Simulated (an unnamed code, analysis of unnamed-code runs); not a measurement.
# Migration in Li3As (P6_3/mmc): H_i hop between interstitial places, charge 0, part 3 of 4

Wanted: path and barrier of a jump of H in Li3As (P6_3/mmc) at charge 0. The case: H_i hop between interstitial places, in a cell of 32 host atoms with 1 H put in.

unnamed code; plane-wave PAW DFT, PBEsol; nudged elastic band between two relaxed defect structures.

So far: The starting structure; Relaxation of the start point, charge 0; Relaxation of the end point, charge 0.

## 4. Nudged elastic band, charge 0

3 movable images are laid between the ends on a pair-potential path, which keeps atoms from colliding in the first guess. Each image feels the true force across the path and a spring force along it. The highest image is set to climb to the top of the path.

This step: plane-wave PAW DFT, PBEsol; nudged elastic band between two relaxed defect structures.

q0_M1.neb/input.yaml

```yaml
crystal:
  lattice:
    - [-6.49354879, 3.7490522, 7.72919094]
    - [6.49354879, -3.7490522, 7.72919094]
    - [2.1645163, 3.74905214, -7.72919094]
  atoms:
    - { symbol: Li, position: [0.13019349, 0.11881223, -0.00011534] }
    - { symbol: Li, position: [0.13781043, 0.62810325, 0.49967777] }
    - { symbol: Li, position: [0.64122226, 0.1300981, 0.50445554] }
    - { symbol: Li, position: [0.59724798, 0.5915802, -0.00614116] }
    - { symbol: Li, position: [0.37480953, 0.37962017, 0.00364969] }
    - { symbol: Li, position: [0.3835341, 0.89141876, 0.49651787] }
    - { symbol: Li, position: [0.87791254, 0.38583748, 0.50318018] }
    - { symbol: Li, position: [0.8696044, 0.87264295, -0.00031757] }
    - { symbol: Li, position: [0.12439914, 0.46627349, 0.00902988] }
    - { symbol: Li, position: [0.13593437, 0.9549184, 0.50340842] }
    - { symbol: Li, position: [0.62864431, 0.45663987, 0.49623503] }
    - { symbol: Li, position: [0.60681702, 0.95441844, -0.02388486] }
    - { symbol: Li, position: [0.20769081, 0.37748442, 0.49723306] }
    - { symbol: Li, position: [0.21466562, 0.87238872, 0.00601907] }
    - { symbol: Li, position: [0.71986274, 0.3686876, 0.00482877] }
    - { symbol: Li, position: [0.71370163, 0.88365929, 0.51248187] }
    - { symbol: Li, position: [0.37370326, 0.04120053, 0.00186635] }
    - { symbol: Li, position: [0.39237705, 0.54357422, 0.51799345] }
    - { symbol: Li, position: [0.87287595, 0.02295154, 0.48374717] }
    - { symbol: Li, position: [0.86160876, 0.54924033, -0.00243109] }
    - { symbol: Li, position: [0.30040164, 0.1510226, 0.52676216] }
    - { symbol: Li, position: [0.30520046, 0.61512285, -0.00205555] }
    - { symbol: Li, position: [0.79670601, 0.12108697, 0.00331608] }
    - { symbol: Li, position: [0.79137457, 0.62910875, 0.5011249] }
    - { symbol: As, position: [0.462691, 0.29074666, 0.4983184] }
    - { symbol: As, position: [0.46337616, 0.796589, 0.00210012] }
    - { symbol: As, position: [0.96062324, 0.28925232, 0.00162367] }
    - { symbol: As, position: [0.95883984, 0.78887786, 0.49784186] }
    - { symbol: As, position: [0.03407215, 0.20190979, 0.49228838] }
    - { symbol: As, position: [0.04192579, 0.70700659, -0.00015941] }
    - { symbol: As, position: [0.54275024, 0.20676021, 4.95e-05] }
    - { symbol: As, position: [0.54365806, 0.71054329, 0.50380051] }
    - { symbol: H, position: [0.3643929, 0.42395099, 0.82488477] }
basis:
  ecutwfc: 420
  xc_grid: 2
hamiltonian:
  xc: pbesol
kpoints:
  mp_grid: { grid: [1, 1, 1], shift: [0.25, 0.25, 0.25] }
magnetization:
  spin_polarized: true
  initial_magnetization: 1
  spin_locking: { lock_magnetization: hard }
scf:
  occupations: { method: fixed }
  max_iter: 100
output:
  forces: true
neb:
  images: 3
  f_tol: 0.03
  climbing: true
  initial_path: idpp
  max_iterations: 45
  order_check: false
  final_atoms:
    - { symbol: Li, position: [0.13603104, 0.1276993, 0.00073029] }
    - { symbol: Li, position: [0.12967974, 0.61614269, 0.49769536] }
[... 1 atom line left out ...]
    - { symbol: Li, position: [0.63205596, 0.62144891, -0.00313882] }
    - { symbol: Li, position: [0.40931546, 0.40917957, 0.00648394] }
[... 7 atom lines left out ...]
    - { symbol: Li, position: [0.21571824, 0.37320605, 0.50061708] }
[... 1 atom line left out ...]
    - { symbol: Li, position: [0.7016942, 0.3846376, 0.00144057] }
    - { symbol: Li, position: [0.70605613, 0.85022246, 0.47311289] }
[... 4 atom lines left out ...]
    - { symbol: Li, position: [0.29287936, 0.1179626, 0.48772724] }
    - { symbol: Li, position: [0.2869542, 0.63224247, -0.00407828] }
[... 1 atom line left out ...]
    - { symbol: Li, position: [0.79936804, 0.62418225, 0.50361252] }
[... 3 atom lines left out ...]
    - { symbol: As, position: [0.97273446, 0.79962191, 0.5082136] }
[... 2 atom lines left out ...]
    - { symbol: As, position: [0.54332368, 0.204292, -0.00159989] }
    - { symbol: As, position: [0.54385319, 0.71040007, 0.50180727] }
    - { symbol: H, position: [0.64158587, 0.57706404, 1.17512529] }
```

On the command line:

```console
> dft run input.yaml --threads 4 --pin off --max-ram 7536MiB --backend cpu --events-out ev --progress --plain --runs-dir out
```

Numbers of over 12 decimals in the logs are rounded to 6 here.

Log:

```text
[...]
Warning: neb: disabling space-group detection — the band's intermediate images generally break the endpoint symmetry, so the full k-mesh is solved, and no spatial operation symmetrises the density, except that a semilocal band can use its path's symmetry [...]
[...]
parallel-image band execution: 3 concurrent image workers
NEB image 0
Crystal: 33 atoms, lattice volume = 501.772 Å³
Basis set: ecut = 420 eV, 9799 PW (Γ), exchange–correlation on 144×144×120 points (8 copies of the dense FFT grid, shifted against one another)
Bands: 130, of which v1, the nominal top of the filled ones, is band 97 counted from 1 (96 counted from 0)
Symmetry: 1 space group operations
k-points: 1
[...]
Starting moments: Σ|m| = 1 μB on 33 of 33 sites
[...]
SCF iter  10: F=-43414.665311 eV  HF=-43414.665311 eV  |F-HF|=4.87e-10  |Δ(HF+E_count)|=   8.66e-9  Δρ=4.68e-7 (↑4.54e-7 ↓4.68e-7)  dr2=5.37e-9  dr2_m=6.72e-11  M=1.000 μB ∫|m|=1.072 μB  ethr=5.18e-11  ⟨swp⟩=4.0  Hψ=609  notcnv=0
SCF 1 converged in 10 iterations: F = -43414.665311 eV  dr2 = 5.37e-9
[...]
NSCF: frozen V_eff on 1 k-points
NEB image 4
[...]
SCF iter  10: F=-43414.665320 eV  HF=-43414.665320 eV  |F-HF|=5.09e-10  |Δ(HF+E_count)|=   8.56e-9  Δρ=4.69e-7 (↑4.55e-7 ↓4.69e-7)  dr2=5.38e-9  dr2_m=6.76e-11  M=1.000 μB ∫|m|=1.072 μB  ethr=5.18e-11  ⟨swp⟩=4.0  Hψ=609  notcnv=0
SCF 2 converged in 10 iterations: F = -43414.665320 eV  dr2 = 5.38e-9
[...]
NEB end point (image 0): max|allowed force component| = 1.337e-2 eV/Å (the criterion of neb.relax_end_points is 1.000e-2)
NEB end point (image 4): max|allowed force component| = 1.296e-2 eV/Å (the criterion of neb.relax_end_points is 1.000e-2)
NEB image 1
[...]
SCF iter  10: F=-43414.558309 eV  HF=-43414.558309 eV  |F-HF|=3.86e-9  |Δ(HF+E_count)|=   1.16e-9  Δρ=4.59e-7 (↑4.28e-7 ↓4.59e-7)  dr2=7.73e-9  dr2_m=9.01e-11  M=1.000 μB ∫|m|=1.076 μB  ethr=5.15e-11  ⟨swp⟩=2.0  Hψ=743  notcnv=0
SCF 3 converged in 10 iterations: F = -43414.558309 eV  dr2 = 7.73e-9
NEB image 2
[...]
SCF iter  10: F=-43414.468193 eV  HF=-43414.468193 eV  |F-HF|=2.15e-9  |Δ(HF+E_count)|=   7.21e-9  Δρ=4.50e-7 (↑4.50e-7 ↓4.37e-7)  dr2=6.38e-9  dr2_m=1.24e-10  M=1.000 μB ∫|m|=1.080 μB  ethr=4.55e-11  ⟨swp⟩=2.0  Hψ=621  notcnv=0
SCF 4 converged in 10 iterations: F = -43414.468193 eV  dr2 = 6.38e-9
NEB image 3
[...]
SCF iter  10: F=-43414.553312 eV  HF=-43414.553312 eV  |F-HF|=3.29e-9  |Δ(HF+E_count)|=   1.30e-9  Δρ=4.55e-7 (↑4.31e-7 ↓4.55e-7)  dr2=7.52e-9  dr2_m=8.07e-11  M=1.000 μB ∫|m|=1.078 μB  ethr=5.04e-11  ⟨swp⟩=2.0  Hψ=737  notcnv=0
SCF 5 converged in 10 iterations: F = -43414.553312 eV  dr2 = 7.52e-9
NEB iter   1: max|band force component| = 2.562e-1 eV/Å  barrier→ = 0.1971 eV  barrier← = 0.1971 eV  CI = image 2  Δτ_max = 0.1688 Å  (50 SCF iters)
  M     (μB):  +1.0000  +1.0000  +1.0000  +1.0000  +1.0000
  M_abs (μB):   1.0692   1.0738   1.0774   1.0754   1.0691
NEB image 1
[...]
Starting moments: Σ|m| = 1 μB on 33 of 33 sites; this step starts from the density that it was given
[...]
SCF iter   8: F=-43414.585744 eV  HF=-43414.585744 eV  |F-HF|=4.26e-9  |Δ(HF+E_count)|=   2.79e-9  Δρ=4.82e-7 (↑4.82e-7 ↓4.34e-7)  dr2=4.92e-9  dr2_m=9.85e-11  M=1.000 μB ∫|m|=1.073 μB  ethr=3.33e-11  ⟨swp⟩=1.0  Hψ=621  notcnv=0
SCF 6 converged in 8 iterations: F = -43414.585744 eV  dr2 = 4.92e-9
NEB image 2
[...]
SCF iter   9: F=-43414.521600 eV  HF=-43414.521600 eV  |F-HF|=9.17e-10  |Δ(HF+E_count)|=  6.11e-10  Δρ=2.38e-7 (↑2.38e-7 ↓2.03e-7)  dr2=1.50e-9  dr2_m=2.93e-11  M=1.000 μB ∫|m|=1.075 μB  ethr=5.01e-12  ⟨swp⟩=1.0  Hψ=621  notcnv=0
SCF 7 converged in 9 iterations: F = -43414.521600 eV  dr2 = 1.50e-9
NEB image 3
[...]
SCF iter   8: F=-43414.590532 eV  HF=-43414.590532 eV  |F-HF|=4.99e-9  |Δ(HF+E_count)|=  2.76e-10  Δρ=5.39e-7 (↑5.39e-7 ↓4.77e-7)  dr2=6.08e-9  dr2_m=1.25e-10  M=1.000 μB ∫|m|=1.075 μB  ethr=4.04e-11  ⟨swp⟩=1.5  Hψ=621  notcnv=0
SCF 8 converged in 8 iterations: F = -43414.590532 eV  dr2 = 6.08e-9
NEB iter   2: max|band force component| = 1.670e-1 eV/Å  barrier→ = 0.1437 eV  barrier← = 0.1437 eV  CI = image 2  Δτ_max = 0.1994 Å  (25 SCF iters)
  M     (μB):  +1.0000  +1.0000  +1.0000  +1.0000  +1.0000
  M_abs (μB):   1.0692   1.0699   1.0718   1.0719   1.0691
NEB image 1
[...]
SCF iter   7: F=-43414.604865 eV  HF=-43414.604865 eV  |F-HF|=2.66e-9  |Δ(HF+E_count)|=   3.14e-8  Δρ=5.31e-7 (↑5.31e-7 ↓5.01e-7)  dr2=7.30e-9  dr2_m=1.65e-10  M=1.000 μB ∫|m|=1.073 μB  ethr=5.18e-11  ⟨swp⟩=3.0  Hψ=629  notcnv=0
SCF 9 converged in 7 iterations: F = -43414.604865 eV  dr2 = 7.30e-9
NEB image 2
[...]
SCF iter   8: F=-43414.565516 eV  HF=-43414.565516 eV  |F-HF|=2.96e-9  |Δ(HF+E_count)|=   5.33e-9  Δρ=3.21e-7 (↑3.21e-7 ↓3.07e-7)  dr2=2.73e-9  dr2_m=6.08e-11  M=1.000 μB ∫|m|=1.072 μB  ethr=1.21e-11  ⟨swp⟩=1.0  Hψ=611  notcnv=0
SCF 10 converged in 8 iterations: F = -43414.565516 eV  dr2 = 2.73e-9
NEB image 3
[...]
SCF iter   8: F=-43414.611423 eV  HF=-43414.611423 eV  |F-HF|=5.02e-10  |Δ(HF+E_count)|=   4.71e-9  Δρ=3.06e-7 (↑3.06e-7 ↓2.99e-7)  dr2=1.74e-9  dr2_m=5.31e-11  M=1.000 μB ∫|m|=1.075 μB  ethr=9.29e-12  ⟨swp⟩=1.0  Hψ=621  notcnv=0
SCF 11 converged in 8 iterations: F = -43414.611423 eV  dr2 = 1.74e-9
NEB iter   3: max|band force component| = 1.295e-1 eV/Å  barrier→ = 0.0998 eV  barrier← = 0.0998 eV  CI = image 2  Δτ_max = 0.1998 Å  (23 SCF iters)
[... from here on, the SCF cycles and remarks between the steps are left out ...]
NEB iter   4: max|band force component| = 1.826e-1 eV/Å  barrier→ = 0.0927 eV  barrier← = 0.0927 eV  CI = image 2  Δτ_max = 0.2000 Å  (24 SCF iters)
NEB iter   5: max|band force component| = 7.824e-2 eV/Å  barrier→ = 0.0734 eV  barrier← = 0.0734 eV  CI = image 2  Δτ_max = 0.1708 Å  (23 SCF iters)
NEB iter   6: max|band force component| = 2.315e0 eV/Å  barrier→ = 0.0761 eV  barrier← = 0.0761 eV  CI = image 3  Δτ_max = 0.0864 Å  (23 SCF iters)
NEB iter   7: max|band force component| = 8.896e-1 eV/Å  barrier→ = 0.0961 eV  barrier← = 0.0961 eV  CI = image 2  Δτ_max = 0.1120 Å  (22 SCF iters)
NEB iter   8: max|band force component| = 1.601e0 eV/Å  barrier→ = 0.0709 eV  barrier← = 0.0709 eV  CI = image 3  Δτ_max = 0.1736 Å  (22 SCF iters)
[...]
SCF iter   5: F=-43414.606036 eV  HF=-43414.606036 eV  |F-HF|=8.22e-10  |Δ(HF+E_count)|=   6.54e-9  Δρ=5.00e-7 (↑4.78e-7 ↓5.00e-7)  dr2=3.71e-9  dr2_m=7.86e-11  M=1.000 μB ∫|m|=1.069 μB  ethr=1.62e-11  ⟨swp⟩=1.0  Hψ=621  notcnv=0
SCF 45 converged in 5 iterations: F = -43414.606036 eV  dr2 = 3.71e-9
NEB image 2
[...]
SCF iter   5: F=-43414.613576 eV  HF=-43414.613576 eV  |F-HF|=7.86e-10  |Δ(HF+E_count)|=   1.24e-8  Δρ=6.49e-7 (↑5.69e-7 ↓6.49e-7)  dr2=6.55e-9  dr2_m=1.15e-10  M=1.000 μB ∫|m|=1.071 μB  ethr=2.60e-11  ⟨swp⟩=1.0  Hψ=621  notcnv=0
SCF 46 converged in 5 iterations: F = -43414.613576 eV  dr2 = 6.55e-9
NEB image 3
[...]
SCF iter   6: F=-43414.625331 eV  HF=-43414.625331 eV  |F-HF|=4.58e-10  |Δ(HF+E_count)|=   4.45e-9  Δρ=4.48e-7 (↑4.05e-7 ↓4.48e-7)  dr2=3.31e-9  dr2_m=4.70e-11  M=1.000 μB ∫|m|=1.075 μB  ethr=1.91e-11  ⟨swp⟩=1.0  Hψ=621  notcnv=0
SCF 47 converged in 6 iterations: F = -43414.625331 eV  dr2 = 3.31e-9
NEB image 2
[...]
NEB image 3
[...]
NEB image 1
[...]
the band table was solved once a step of the walk had ended and its energy, with any forces and stress, was formed, with the checks that follow a solve (1239 applications of the Hamiltonian). They found nothing against the state; [...]
NEB iter  15: max|band force component| = 8.314e-3 eV/Å  barrier→ = 0.0593 eV  barrier← = 0.0593 eV  CI = image 1  Δτ_max = 0.0000 Å  (16 SCF iters)
  M     (μB):  +1.0000  +1.0000  +1.0000  +1.0000  +1.0000
  M_abs (μB):   1.0692   1.0661   1.0678   1.0722   1.0691
NEB image 1, for a test of the images' electronic states
NEB image 0, for a test of the images' electronic states
[...]
SCF iter   9: F=-43414.665311 eV  HF=-43414.665311 eV  |F-HF|=1.22e-9  |Δ(HF+E_count)|=   4.21e-9  Δρ=4.23e-7 (↑3.64e-7 ↓4.23e-7)  dr2=4.07e-9  dr2_m=1.75e-10  M=1.000 μB ∫|m|=1.072 μB  ethr=1.62e-11  ⟨swp⟩=1.5  Hψ=616  notcnv=0
SCF 48 converged in 9 iterations: F = -43414.665311 eV  dr2 = 4.07e-9
NEB image 1, for a test of the images' electronic states
[...]
SCF iter   9: F=-43414.606036 eV  HF=-43414.606036 eV  |F-HF|=4.37e-10  |Δ(HF+E_count)|=   1.26e-8  Δρ=4.61e-7 (↑4.33e-7 ↓4.61e-7)  dr2=4.03e-9  dr2_m=1.61e-10  M=1.000 μB ∫|m|=1.069 μB  ethr=2.49e-11  ⟨swp⟩=2.0  Hψ=621  notcnv=0
SCF 49 converged in 9 iterations: F = -43414.606036 eV  dr2 = 4.03e-9
NEB image 1, for a test of the images' electronic states
[...]
SCF iter   9: F=-43414.606036 eV  HF=-43414.606036 eV  |F-HF|=1.56e-9  |Δ(HF+E_count)|=   3.65e-9  Δρ=4.18e-7 (↑3.36e-7 ↓4.18e-7)  dr2=4.44e-9  dr2_m=1.75e-10  M=1.000 μB ∫|m|=1.069 μB  ethr=1.77e-11  ⟨swp⟩=1.0  Hψ=621  notcnv=0
SCF 50 converged in 9 iterations: F = -43414.606036 eV  dr2 = 4.44e-9
NEB image 4, for a test of the images' electronic states
[...]
SCF iter   9: F=-43414.665320 eV  HF=-43414.665320 eV  |F-HF|=4.37e-10  |Δ(HF+E_count)|=   3.83e-9  Δρ=3.62e-7 (↑3.24e-7 ↓3.62e-7)  dr2=3.30e-9  dr2_m=1.05e-10  M=1.000 μB ∫|m|=1.072 μB  ethr=1.48e-11  ⟨swp⟩=2.0  Hψ=609  notcnv=0
SCF 51 converged in 9 iterations: F = -43414.665320 eV  dr2 = 3.30e-9
SCF converged after 5 iterations
[...]
Magnetization: 1.0000 μB (97.0000 up, 96.0000 down)
Absolute magnetization: 1.0661 μB (∫|ρ↑−ρ↓|, with the PAW one-centre terms)
[...]
Per-site moments (μB) at R_I (Å): [(0.00267961, 1.021572), (0.000862915, 1.014978), (0.00204703, 1.012465), [... 30 left out ...]
Free energy (F): -43414.606036 eV
[...]
Internal energy: -43414.606036 eV  (E = F + TS)
E sigma→0 (E₀):  -43414.606036 eV
Fermi energy:    4.017841 (↑ 4.017841, ↓ 3.798431) eV
[...]
--- Forces (eV/Å), atoms counted from 1 ---
  atom   1  Li     0.00002338    -0.00001440     0.00069599
  atom   2  Li     0.00024379    -0.00014038    -0.00004333
  [... 1 atom left out ...]
  atom   4  Li    -0.00018276     0.00069704     0.00110365
  atom   5  Li    -0.00079289     0.00045354    -0.00057071
  [... 7 atoms left out ...]
  atom  13  Li     0.00020345     0.00063412    -0.00034858
  [... 1 atom left out ...]
  atom  15  Li     0.00151639    -0.00047453     0.00014253
  atom  16  Li    -0.00293053    -0.00009300    -0.00132526
  [... 4 atoms left out ...]
  atom  21  Li     0.00180546    -0.00027517     0.00040584
  atom  22  Li     0.00070506    -0.00118180     0.00005094
  [... 1 atom left out ...]
  atom  24  Li    -0.00167779     0.00042095    -0.00093309
  [... 3 atoms left out ...]
  atom  28  As     0.00028808    -0.00001161    -0.00114526
  [... 4 atoms left out ...]
  atom  33  H      0.00018065     0.00116262     0.00114988
  max |Σ_I F_I| component: 3.69e-6 eV/Å
--- Band table (eV) ---
[...]
this run last wrote the band of iteration 15 to <dir>
--- NEB band (5 images, 15 band iterations, 362 SCF iterations, 36 more in tests of the images' electronic states and relaxations of end points) ---
  forward barrier  = 0.059276 eV
  backward barrier = 0.059284 eV
  climbing image's point = of an order that was not read
  energies are F+E_penalty+E_count in eV, relative to image 0
  image     s (Å)  Δ vs image 0  max|band force component| (eV/Å)     M (μB)  M_abs (μB)
      0    0.0000      0.000000                                 —    +1.0000      1.0692
  *   1    0.8994      0.059276                          2.933e-3    +1.0000      1.0661
      2    1.6452      0.051736                          4.201e-3    +1.0000      1.0678
      3    2.3910      0.039980                          8.314e-3    +1.0000      1.0722
      4    3.1369     -0.000008                                 —    +1.0000      1.0691
  climbing-image geometry (image 1):
  cell:  # Å, volume = 501.7719 Å³
    - [-6.49354879, 3.7490522, 7.72919094]
    - [6.49354879, -3.7490522, 7.72919094]
    - [2.1645163, 3.74905214, -7.72919094]
  atoms:
    - { symbol: Li, position: [0.126432, 0.116238, -0.000139] }
    - { symbol: Li, position: [0.133620, 0.621655, 0.498869] }
    - { symbol: Li, position: [0.633704, 0.120985, 0.505908] }
    - { symbol: Li, position: [0.620665, 0.608828, -0.002724] }
    - { symbol: Li, position: [0.387356, 0.394086, 1.4458353065329756e-5] }
    - { symbol: Li, position: [0.375664, 0.880425, 0.499049] }
    - { symbol: Li, position: [0.871717, 0.376608, 0.498966] }
    - { symbol: Li, position: [0.870191, 0.871791, -0.000870] }
    - { symbol: Li, position: [0.131243, 0.456030, 0.001968] }
    - { symbol: Li, position: [0.133341, 0.964865, 0.510892] }
    - { symbol: Li, position: [0.620835, 0.455149, 0.487655] }
    - { symbol: Li, position: [0.623174, 0.959430, -0.008713] }
    - { symbol: Li, position: [0.221968, 0.378209, 0.519752] }
    - { symbol: Li, position: [0.213079, 0.872849, 0.000552] }
    - { symbol: Li, position: [0.716191, 0.372576, 0.004528] }
    - { symbol: Li, position: [0.701889, 0.857329, 0.479159] }
    - { symbol: Li, position: [0.374818, 0.043366, 0.000835] }
    - { symbol: Li, position: [0.380099, 0.537262, 0.501806] }
    - { symbol: Li, position: [0.877244, 0.034843, 0.499116] }
    - { symbol: Li, position: [0.874705, 0.541598, -0.002211] }
    - { symbol: Li, position: [0.294756, 0.127290, 0.502074] }
    - { symbol: Li, position: [0.295327, 0.621875, -0.002120] }
    - { symbol: Li, position: [0.798476, 0.121789, 0.001356] }
    - { symbol: Li, position: [0.797878, 0.625765, 0.505528] }
    - { symbol: As, position: [0.462271, 0.288796, 0.496716] }
    - { symbol: As, position: [0.464938, 0.798259, 0.002933] }
    - { symbol: As, position: [0.962034, 0.290829, 0.001988] }
    - { symbol: As, position: [0.962230, 0.790549, 0.500740] }
    - { symbol: As, position: [0.036874, 0.201790, 0.493268] }
    - { symbol: As, position: [0.045012, 0.707119, -0.000650] }
    - { symbol: As, position: [0.542243, 0.206764, -0.000989] }
    - { symbol: As, position: [0.543632, 0.708364, 0.503576] }
    - { symbol: H, position: [0.426852, 0.517246, 0.933417] }
```

Run time: 8.1 min. Hardware: 4 threads of Arm Neoverse V1, shared host; peak memory 2.5 GiB.

The column dr2 measures how far the density is from self-consistency, as an energy; F and HF (Harris–Foulkes) agree once it is small.

Images along the path:

```csv
image,path (Å),energy (eV),"H33: x, y, z (Å)"
0,0.000,0.0000,"2.172, 2.869, -0.282"
1,0.899,0.0593,"2.607, 3.161, 0.083"
2,1.645,0.0517,"2.852, 3.809, -0.003"
3,2.391,0.0400,"2.471, 4.394, 0.058"
4,3.137,0.0000,"2.125, 4.648, 0.336"
```

Numbers from this step:

```yaml
free_energy: -43414.6060 eV
total_moment: 1 μB
integral_of_the_absolute_spin_density: 1.066 μB
spin_contamination: 0.002186
barrier_forward: 0.05928 eV
barrier_backward: 0.05928 eV
end_less_start: -8.49e-6 eV
hop_length: 1.883 Å
```

Track of the atom that was set to move:

```csv
image,x (Å),y (Å),z (Å),nearest neighbour,distance (Å)
0,2.172,2.869,-0.282,Li,1.863
1,2.607,3.161,0.083,Li,1.896
2,2.852,3.809,-0.003,Li,1.874
3,2.471,4.394,0.058,Li,1.868
4,2.125,4.648,0.336,Li,1.863
```

The band met its tolerance of 0.03 eV/Å after 15 iterations, with image 1 on top (the start counts as 0). H33, which moves farthest between the ends, has 5 Li at 1.86 to 2.05 Å nearest at the start and 4 Li at 1.90 to 1.93 Å at the top.

(Part 3 of 4 ends here.)

[Logs are printed without paths, hosts, clocks, repeated set-up lines and the standing remarks that a program may print on its own settings, such as how far it seeks lower states.]

[Hosts, paths, dates, database ids (printed as entryN), source tags and the programs' standing remarks are cut or masked in the printed files.]
